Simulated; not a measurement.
# G0W0 on several functionals: CsSnBr3 (Pm-3m)

Aim: G0W0 for CsSnBr3 (Pm-3m) on several starting functionals, at one mesh, band count and screening cutoff.

Method: G0W0 on several functionals, plane waves, PAW.

In doubt: masses and optical values from hybrid runs of this build are listed as unsure (step 4), which bears on the screening that GW takes from such a start.

**1. Starting point**

Symmetry: Pm-3m, No. 221, cubic system. Conventional cell: a = 5.839 Å, b = 5.839 Å, c = 5.839 Å, α = 90.00°, β = 90.00°, γ = 90.00°. Cs has 12 Br at 4.13 Å nearest. Sn has 6 Br at 2.92 Å nearest. Br has 2 Sn at 2.92 Å and 4 Cs at 4.13 Å nearest. Farther neighbours and most contacts between anions are not listed.

The cell and positions are those that the Materials Project relaxed with its own functionals (PBE, PBE+U or r2SCAN), kept fixed. Spin-orbit coupling is left out unless a step names it. The default PAW set here is soft_2. Its files were made with PBE.

**2. G0W0 on LDA**

Now the one-shot GW correction: screening in the RPA, then the self-energy of the levels asked for.

This step: G0W0 on LDA, plane waves, PAW.

input.yaml reads:

```yaml
crystal:
  lattice:
    - [5.83900561, 0.0, 0.0]
    - [0.0, 5.83900561, 0.0]
    - [0.0, 0.0, 5.83900561]
  atoms:
    - { symbol: Cs, position: [0.0, 0.0, 0.0] }
    - { symbol: Sn, position: [0.5, 0.5, 0.5] }
    - { symbol: Br, position: [0.5, 0.0, 0.5] }
    - { symbol: Br, position: [0.5, 0.5, 0.0] }
    - { symbol: Br, position: [0.0, 0.5, 0.5] }
kpoints:
  mp_grid: { grid: [4, 4, 4] }
hamiltonian:
  xc: lda
scf:
  occupations: { method: fixed }
gw:
  n_empty_bands: 1091
  ecut_chi: 180.0
  qp_bands: [v2, c2]
  qp_kpoints: band_edges
  screening: { model: contour_deformation }
```

Launch:

```
$ dft run input.yaml --threads 3 --pin off --max-ram 92160MiB --backend cuda --events-out ev --progress --plain --runs-dir out --devices 1 --max-vram 13GiB  # rebuilt from the run's record
```

Numbers of over 12 decimals in the logs are rounded to 6 here.

What it wrote:

```text
GPUs: using 1 of 1 available (devices: 1).
Engine: dft, x86_64-unknown-linux-gnu
Pseudopotentials: kind: paw
Pseudopotential: Cs, paw, valence charge 9, recommended cutoff 420 eV (normal), Cs.paw
Pseudopotential: Sn, paw, valence charge 14, recommended cutoff 420 eV (normal), Sn.paw
Pseudopotential: Br, paw, valence charge 7, recommended cutoff 420 eV (normal), Br.paw
Functional definition: SPW92
  exchange = slater_x
  correlation = pw_c
device memory: the entry about to start is reckoned to put 1.1 GiB on a device that reports 49.2 GiB free (of which the cap on the GPU budget leaves the run 13.0 GiB)
GPU FFT provider: cuFFT
GPU libraries: cuBLAS 13.8.2, cuFFT 12.4.0, cuSOLVER 12.3.4
Crystal: 5 atoms, lattice volume = 199.075 Å³
Basis set: ecut = 420 eV, 3887 PW (Γ)
Bands: 27, of which v1, the nominal top of the filled ones, is band 22 counted from 1 (21 counted from 0)
Symmetry: 48 space group operations
Space group: Pm-3m (ITA 221), of the structure as read, at distance tolerance 5.8e-5 Å
k-points: 10 of 64
Non-local potential: Cs, projectors of the file, l = 0: 3, l = 1: 2, l = 2: 2, l = 3: 2
Non-local potential: Sn, projectors of the file, l = 0: 2, l = 1: 2, l = 2: 2, l = 3: 2
Non-local potential: Br, projectors of the file, l = 0: 2, l = 1: 2, l = 2: 2
PAW form: soft (Blöchl's): semilocal exchange-correlation on the pseudo side does not see the compensation charge
PAW frozen core: Cs, regenerated for the run's functional, and the local potential with it (the file was generated under x = pbe(κ = 0.804, μ = 0.219515), c = pbe(β = 0.066725))
PAW frozen core: Sn, regenerated for the run's functional, and the local potential with it (the file was generated under x = pbe(κ = 0.804, μ = 0.219515), c = pbe(β = 0.066725))
PAW frozen core: Br, regenerated for the run's functional, and the local potential with it (the file was generated under x = pbe(κ = 0.804, μ = 0.219515), c = pbe(β = 0.066725))
PAW one-centre angular grid: Cs, 194 points (default); XC on 64 Gauss nodes
PAW one-centre angular grid: Sn, 590 points (default); XC on 64 Gauss nodes
PAW one-centre angular grid: Br, 110 points (default); XC on 64 Gauss nodes
Initial density: superposition of atomic densities (neutral atoms: chi_scale 0, normalization atom), corrected by the library's trained network
Initial wavefunctions: pseudopotential atomic-orbital guess
GPU buffer pool allocated for 64000 grid points (all kernels)
GPU transforms: local potential and band sums: pruned to the plane-wave sphere, on 40×40×40
Functional: x = slater, c = lda
SCF iter   1: F=—  HF=-19471.779121 eV  |F-HF|=—  |Δ(HF+E_count)|=         —  Δρ=3.96e-3  dr2=2.07e-2  ethr=1.77e-3  ⟨swp⟩=5.0  Hψ=1188  notcnv=0  defer=25
preconditioner: auto → Resta (q_TF=auto, 2.121 Å⁻¹)  ε∞=3.8  [insulator: Δε(μ)=0.430 eV  Ē_g=8.020 eV  n_scr=26 (ndim 8)  ℏωp=13.4 eV  f_vac=0.047  ε∞_Penn≈3.8]
SCF iter   2: F=—  HF=-19471.773146 eV  |F-HF|=—  |Δ(HF+E_count)|=   5.98e-3  Δρ=2.00e-3  dr2=6.84e-3  ethr=4.70e-5  ⟨swp⟩=3.0  Hψ=580  notcnv=0  defer=28
SCF iter   3: F=—  HF=-19471.771446 eV  |F-HF|=—  |Δ(HF+E_count)|=   1.70e-3  Δρ=3.07e-4  dr2=4.22e-4  ethr=1.56e-5  ⟨swp⟩=2.4  Hψ=476  notcnv=0  defer=28
SCF iter   4: F=—  HF=-19471.771392 eV  |F-HF|=—  |Δ(HF+E_count)|=   5.40e-5  Δρ=7.29e-5  dr2=3.81e-5  ethr=9.59e-7  ⟨swp⟩=2.0  Hψ=424  notcnv=0  defer=28
SCF iter   5: F=—  HF=-19471.771385 eV  |F-HF|=—  |Δ(HF+E_count)|=   7.02e-6  Δρ=2.90e-5  dr2=2.98e-6  ethr=8.65e-8  ⟨swp⟩=2.7  Hψ=468  notcnv=0  defer=26
SCF iter   6: F=—  HF=-19471.771384 eV  |F-HF|=—  |Δ(HF+E_count)|=   6.92e-7  Δρ=6.49e-6  dr2=1.31e-7  ethr=6.78e-9  ⟨swp⟩=2.2  Hψ=465  notcnv=0  defer=26
SCF iter   7: F=-19471.771385 eV  HF=-19471.771385 eV  |F-HF|=1.39e-9  |Δ(HF+E_count)|=   2.70e-8  Δρ=1.12e-6  dr2=4.14e-9  ethr=2.27e-10  ⟨swp⟩=10.8  Hψ=1111  notcnv=0
SCF 1 converged in 7 iterations: F = -19471.771385 eV  dr2 = 4.14e-9
  greatest PAW one-centre occupation: 0.993 electrons in one spin orbital (limit 2), on the Sn atom at site 1 (counted from 0), in its partial waves of l = 2
device memory: the entry about to start is reckoned to put 1.2 GiB (of the 1.3 GiB reckoned in all, the device holds 0.1 GiB already) on a device that reports 49.1 GiB free (of which the cap on the GPU budget leaves the run 12.9 GiB)
NSCF: frozen V_eff on 10 k-points, pencils in batches of 32, up to order 108
the band table was solved once the SCF had ended and its energy, with any forces and stress, was formed, with the checks that follow a solve (1281 applications of the Hamiltonian). They found nothing against the state; the energy, forces and stress were not computed again (output.eigenvalues in the input reference)
device memory: the entry about to start is reckoned to put 8.1 GiB on a device that reports 49.2 GiB free (of which the cap on the GPU budget leaves the run 13.0 GiB)
NSCF: frozen V_eff on 10 k-points
G₀W₀ screening: q 1/10
[... further progress lines ...]
SCF converged after 7 iterations
Free energy (F): -19471.771385 eV
Harris-Foulkes:  -19471.771385 eV  (|F-HF|=1.39e-9)
Internal energy: -19471.771385 eV  (E = F + TS)
E sigma→0 (E₀):  -19471.771385 eV
Fermi energy:    4.129256 eV
--- Per-component energies (eV) ---
  E_band       = -301.592990
  E_kinetic    = 727.960742
  E_local      = -2546.882539  (includes V_loc(G=0)·N_el)
  E_nonlocal   = 219.021772
  E_hartree    = 1122.346265
  E_xc         = -1335.510020
  E_vxc        = -539.391062  (∫ρ·V_xc dr)
  E_paw        = -15375.212814  (= ΣΔE_a)
  E_vpaw       = -406.992139  (= ΣTr[D̂ρ^β])
  E_aug_tail   = -0.000002  (compensation charges beyond the density's cutoff)
  E_ewald      = -2284.809775
  E_core_change = 1.314988  (= ΣΔE_core)
  E_smearing   = -0.000000  (= −TS)
  E_closure    = 0.000000  (closes the sum)
  Σ components = -19471.771385   (vs F -19471.771385, Δ=0.00e0)
--- Band table (eV; the first three rows and the last of 10) ---
  k-point 0: bands = [... 18 lower, 1.2495, 1.3825, 1.3825, 1.3825, 6.1147, 7.2715, 7.2715, 7.9874, ... 1 higher]
  k-point 1: bands = [... 18 lower, 1.1735, 1.3137, 1.3137, 1.4576, 6.7164, 7.3001, 7.6645, 7.7421, ... 1 higher]
  k-point 2: bands = [... 18 lower, 1.1017, 1.2602, 1.2602, 2.1954, 5.5740, 7.6199, 8.2261, 8.3568, ... 1 higher]
  k-point 9: bands = [... 18 lower, 1.7615, 1.7615, 1.7615, 4.1293, 4.5586, 4.5586, 4.5586, 7.6531, ... 1 higher]
--- G₀W₀: contour deformation, 8 samples at zero and on the imaginary axis and 2 off it, 64 q-points, 1091 empty bands' worth ---
  eigenvalues of the whole cell's RPA ε∞ on this k-mesh (on a slab, of 1 + 4πα/V) = 32.2258, 32.2258, 32.2258; static W/v taken at q = 0 is 0.031031
  bands read: the sum over 1113 bands ends inside a degenerate multiplet in 1 slot, whose members it reads at an even weight; the widest, k=1: bands 1113 to 1114 (counted from 1) at 1/2 each
  gw.qp_kpoints: band_edges: 3 of 10 stored k-points solved, in 1 pass; an edge of the gap read off the rows below is read off those points alone
    valence top: of the k-points left out ik 5 came nearest to being solved in a further pass, in band 22 (counted from 1, as in the quasiparticle table): it holds the edge there only if its correction is more favourable than any solved in that band by at least 0.946 eV; those differ by 0.557 eV
    conduction bottom: of the k-points left out ik 5 came nearest to being solved in a further pass, in band 24 (counted from 1, as in the quasiparticle table): it holds the edge there only if its correction is more favourable than any solved in that band by at least 0.540 eV; those differ by 0.144 eV
  `?` marks the rows in doubt; gw_qp.tsv's column doubts and the gw_qp event give each row's grounds
    ik  band        ε_KS         Σx   Σc(E_QP)       V_xc       Z   E_QP_lin       E_QP  E_QP is
     0    21      1.3825   -19.2420     2.6627   -15.7016  0.6798     0.4804     0.5047  root ?
     0    22      1.3825   -19.2420     2.6627   -15.7016  0.6798     0.4804     0.5047  root ?
     0    23      6.1147    -3.8065    -3.6413    -7.9159  0.7591     6.6135     6.5828  root
     0    24      7.2715    -3.3391    -3.6412    -7.4641  0.7574     7.7881     7.7553  root
     8    21      1.7548   -19.5506     2.5725   -16.0139  0.6848     0.8153     0.7906  root ?
     8    22      3.3499   -17.6629     0.4245   -16.8806  0.7092     2.9712     2.9921  root
     8    23      4.8422    -8.5208    -3.6907   -12.5517  0.7208     5.2008     5.1825  root
     8    24      4.8422    -8.5208    -3.6907   -12.5517  0.7208     5.2008     5.1825  root
     9    21      1.7615   -19.5715     2.5693   -16.0370  0.6849     0.8218     0.7963  root ?
     9    22      4.1293   -18.0967     0.0591   -17.7170  0.7144     3.7944     3.8088  root
     9    23      4.5586    -8.0195    -3.6539   -12.0223  0.7250     4.9273     4.9075  root
     9    24      4.5586    -8.0195    -3.6539   -12.0223  0.7250     4.9273     4.9075  root
```

Wall time 36 s (1 × NVIDIA H100 80GB HBM3 (shared by 6 runs) with 3 threads of AMD EPYC 7R13 (Zen 3), shared host); peak memory 4.2 GiB; 45 s of CPU time.

Reading the cycles: dr2 is the Hartree energy of the density residual (eV), the measure of convergence; HF is the Harris–Foulkes estimate of the energy, which meets the free energy F at convergence.

This step gave:

| Item | Value |
| --- | --- |
| bands summed | 1113 |
| RPA ε∞ on this mesh (eigenvalues) | 32.23, 32.23, 32.23 |
| plane waves in the screening matrix | 1045 |
| q-points in the mesh | 64 |
| G0W0 gap on the mesh | 1.099 eV |
| k of the valence top | -0.5, -0.5, -0.5 |
| k of the conduction bottom | -0.5, -0.5, -0.5 |
| starting gap on the mesh | 0.4293 eV |
| Z at the valence top | 0.7144 |
| Z at the conduction bottom | 0.7250 |
| least direct G0W0 gap on the computed points | 1.099 eV |

The gap on the mesh goes from 0.43 eV to 1.10 eV, a correction of +0.67 eV. Between the two edge states, bare exchange in place of the xc potential would open the gap by 4.38 eV, and correlation takes back 3.71 eV.

**3. G0W0 on PBE**

One-shot GW remembers its start. Another functional's orbitals and levels show by how much.

This step: G0W0 on PBE, plane waves, PAW.

Edit input.yaml of step 2 so:

```diff
@@ -14,3 +14,3 @@
 hamiltonian:
-  xc: lda
+  xc: pbe
 scf:
```

What it wrote:

```text
GPUs: using 1 of 1 available (devices: 1).
[...]
GPU FFT provider: cuFFT
GPU libraries: cuBLAS 13.8.2, cuFFT 12.4.0, cuSOLVER 12.3.4
Crystal: 5 atoms, lattice volume = 199.075 Å³
Basis set: ecut = 420 eV, 3887 PW (Γ)
Bands: 27, of which v1, the nominal top of the filled ones, is band 22 counted from 1 (21 counted from 0)
[... 1 set-up line as in the run before ...]
[...]
k-points: 10 of 64
[...]
GPU buffer pool allocated for 64000 grid points (all kernels)
[...]
SCF iter   1: F=—  HF=-20050.678293 eV  |F-HF|=—  |Δ(HF+E_count)|=         —  Δρ=1.29e-3  dr2=7.79e-3  ethr=1.77e-3  ⟨swp⟩=5.0  Hψ=1190  notcnv=0  defer=25
[...]
SCF iter   6: F=-20050.675788 eV  HF=-20050.675788 eV  |F-HF|=7.10e-8  |Δ(HF+E_count)|=   6.56e-7  Δρ=4.64e-6  dr2=6.37e-8  ethr=2.27e-10  ⟨swp⟩=10.6  Hψ=1467  notcnv=0
SCF 1 converged in 6 iterations: F = -20050.675788 eV  dr2 = 6.37e-8
[...]
NSCF: frozen V_eff on 10 k-points, pencils in batches of 32, up to order 108
[...]
NSCF: frozen V_eff on 10 k-points
G₀W₀ screening: q 1/10
[... further progress lines ...]
SCF converged after 6 iterations
Free energy (F): -20050.675788 eV
[...]
Internal energy: -20050.675788 eV  (E = F + TS)
E sigma→0 (E₀):  -20050.675788 eV
Fermi energy:    4.542287 eV
[...]
--- Band table (eV; the first three rows and the last of 10) ---
  k-point 0: bands = [... 18 lower, 1.5416, 1.6728, 1.6728, 1.6728, 6.7875, 7.8283, 7.8283, 8.4760, ... 1 higher]
  k-point 1: bands = [... 18 lower, 1.4730, 1.6066, 1.6066, 1.7785, 7.3586, 7.7611, 8.2160, 8.2813, ... 1 higher]
  k-point 2: bands = [... 18 lower, 1.4077, 1.5559, 1.5559, 2.5529, 6.0224, 8.2220, 8.8563, 8.8702, ... 1 higher]
  k-point 9: bands = [... 18 lower, 2.0391, 2.0391, 2.0391, 4.5423, 5.0390, 5.0390, 5.0390, 8.2729, ... 1 higher]
[...]
0    21      1.6728   -19.2704     2.6651   -15.4665  0.6847     0.5672     0.5340  root
     0    22      1.6728   -19.2704     2.6651   -15.4665  0.6847     0.5672     0.5340  root
     0    23      6.7875    -3.7507    -3.4636    -7.2728  0.7635     6.8462     6.8459  root
     0    24      7.8283    -3.4328    -3.4755    -7.0846  0.7621     8.0076     8.0045  root
     8    21      2.0329   -19.5747     2.6076   -15.7869  0.6895     0.8993     0.8527  root
     8    22      3.7502   -17.6079     0.5054   -16.4860  0.7137     3.0992     3.1337  root
     8    23      5.3092    -8.4237    -3.5654   -12.0494  0.7244     5.3697     5.3695  root
     8    24      5.3092    -8.4237    -3.5654   -12.0494  0.7244     5.3697     5.3695  root
     9    21      2.0391   -19.5940     2.6053   -15.8084  0.6896     0.9056     0.8589  root
     9    22      4.5423   -18.0605     0.1511   -17.3270  0.7188     3.9279     3.9599  root
     9    23      5.0390    -7.9729    -3.5218   -11.5509  0.7283     5.0955     5.0953  root
     9    24      5.0390    -7.9729    -3.5218   -11.5509  0.7283     5.0955     5.0953  root
```

It took 34 s on 1 × NVIDIA H100 80GB HBM3 (shared by 6 runs) with 3 threads; peak memory 4.3 GiB.

This step gave:

| Property | Result |
| --- | --- |
| bands summed | 1113 |
| RPA ε∞ on this mesh (eigenvalues) | 23.59, 23.59, 23.59 |
| plane waves in the screening matrix | 1045 |
| q-points in the mesh | 64 |
| G0W0 gap on the mesh | 1.135 eV |
| k of the valence top | -0.5, -0.5, -0.5 |
| k of the conduction bottom | -0.5, -0.5, -0.5 |
| starting gap on the mesh | 0.4967 eV |
| Z at the valence top | 0.7188 |
| Z at the conduction bottom | 0.7283 |
| least direct G0W0 gap on the computed points | 1.135 eV |

Against the run with 4×4×4 mesh, 1091 empty bands, screening to 180 eV on LDA, the gap moves by +0.04 eV, while the start moved by +0.07 eV.

**4. G0W0 on HSE06**

This step: G0W0 on HSE06, plane waves, PAW.

Edit input.yaml of step 3 so:

```diff
@@ -14,3 +14,3 @@
 hamiltonian:
-  xc: pbe
+  xc: hse06
 scf:
```

What it wrote:

```text
GPUs: using 1 of 1 available (devices: 1).
[...]
davidson cushion auto → on  (no smearing: the cushion is to keep the highest requested band from converging to the state above it; pin scf.eigensolver.cushion to override)
[...]
GPU FFT provider: cuFFT
GPU libraries: cuBLAS 13.8.2, cuFFT 12.4.0, cuSOLVER 12.3.4
Crystal: 5 atoms, lattice volume = 199.075 Å³
Basis set: ecut = 420 eV, 3887 PW (Γ)
[...]
8    23      5.5097    -8.1248    -3.4512   -11.6048  0.7673     5.5384     5.5384  root
     8    24      5.5097    -8.1248    -3.4512   -11.6048  0.7673     5.5384     5.5384  root
     9    21      1.2068   -19.5995     2.2887   -16.6581  0.7363     0.5174     0.5541  root
     9    22      4.2996   -18.0051     0.0417   -17.4322  0.7632     3.7505     3.7683  root
     9    23      5.2327    -7.7446    -3.4042   -11.1748  0.7706     5.2587     5.2587  root
     9    24      5.2327    -7.7446    -3.4042   -11.1748  0.7706     5.2587     5.2587  root
[key lines of the parts left out:]
Free energy (F): -20065.416762 eV
Fermi energy:    4.299569 eV
```

Wall time 2.7 min (1 × NVIDIA H100 80GB HBM3 (shared by 6 runs) with 3 threads); peak memory 4.3 GiB; 3.3 min of CPU time.

This step gave:

```
bands summed                                 : 1113
RPA ε∞ on this mesh (eigenvalues)            : 8.712, 8.712, 8.712
plane waves in the screening matrix          : 1045
G0W0 gap on the mesh                         : 1.490 eV
k of the valence top                         : -0.5, -0.5, -0.5
k of the conduction bottom                   : -0.5, -0.5, -0.5
starting gap on the mesh                     : 0.9331 eV
least direct G0W0 gap on the computed points : 1.490 eV
```

Against the run with 4×4×4 mesh, 1091 empty bands, screening to 180 eV on PBE, the gap moves by +0.35 eV, while the start moved by +0.44 eV.

**5. The starts together**

All on the 4×4×4 mesh with 1091 empty bands and screening to 180 eV. Times are wall times on 1 × NVIDIA H100 80GB HBM3 (shared by 6 runs) with 3 threads of AMD EPYC 7R13 (Zen 3), shared host, good to a factor of about two.

```csv
start,starting gap (eV),shift (eV),G0W0 gap (eV),RPA ε∞ (harmonic mean),"Z (valence, conduction)",time
LDA,0.43,+0.67,1.10,32.23,"0.71, 0.73",36 s
PBE,0.50,+0.64,1.14,23.59,"0.72, 0.73",34 s
HSE06,0.93,+0.56,1.49,8.71,"0.76, 0.77",2.7 min
```

How the two edges are built up, in eV (the quasiparticle level is the starting level plus Σx plus Σc less Vxc):

```csv
run,edge,start,Σx,Σc,Vxc,Z,QP
LDA,valence top,4.13,-18.10,0.06,-17.72,0.71,3.81
LDA,conduction bottom,4.56,-8.02,-3.65,-12.02,0.72,4.91
PBE,valence top,4.54,-18.06,0.15,-17.33,0.72,3.96
PBE,conduction bottom,5.04,-7.97,-3.52,-11.55,0.73,5.10
HSE06,valence top,4.30,-18.01,0.04,-17.43,0.76,3.77
HSE06,conduction bottom,5.23,-7.74,-3.40,-11.17,0.77,5.26
```

For a hybrid start, Vxc holds its share of exact exchange.

**6. Outcome**

| Property | Result |
| --- | --- |
| G0W0@LDA | 1.10 eV (start 0.43 eV) |
| G0W0@PBE | 1.14 eV (start 0.50 eV) |
| G0W0@HSE06 | 1.49 eV (start 0.93 eV) |
| known limits | not at the basis limit; mesh may overstate the screening; no spin-orbit coupling; coarse k mesh |

The starting gaps span 0.50 eV and the G0W0 gaps 0.39 eV. Between LDA and HSE06, 0.39 eV of the 0.50 eV survives, 78 %. The smallest correction, +0.56 eV, is on HSE06, the start nearest to reproducing itself. Bands and cutoff are finite, so the gap is not at the basis limit. The miss can reach some tenths of an eV and take either sign; the mesh is an error of its own. The 4×4×4 mesh is coarse for this cell (its supercell is 23 Å along the shortest edge). The RPA ε∞ on it, from the LDA start, is 32.23; such meshes misread the long-range screening, most where the gap is narrow. This is the ideal cubic cell; many perovskites, halides above all, are cubic only on average, and local tilts or off-centring can widen the gap. For the LDA start: The RPA ε∞ on this mesh reaches over 25; with a narrow direct gap a coarse mesh can overstate it, and the correction is then too small. The many-body steps are scalar-relativistic: spin-orbit coupling is not in them.

[Paths, hosts, dates, memory and timing lines, banners, echoed tables and standing remarks are left out of the program output.]

[Logs are printed without paths, hosts, clocks, repeated set-up lines and the standing remarks that a program may print on its own settings, such as how far it seeks lower states.]

[Runs of the session that timed out or met a known fault of the program may be left out.]

[Cells called generated may have been cut or substituted from an entry of the Crystallography Open Database or the Materials Project.]

[Hosts, paths, dates, database ids (printed as entryN), source tags and the programs' standing remarks are cut or masked in the printed files.]
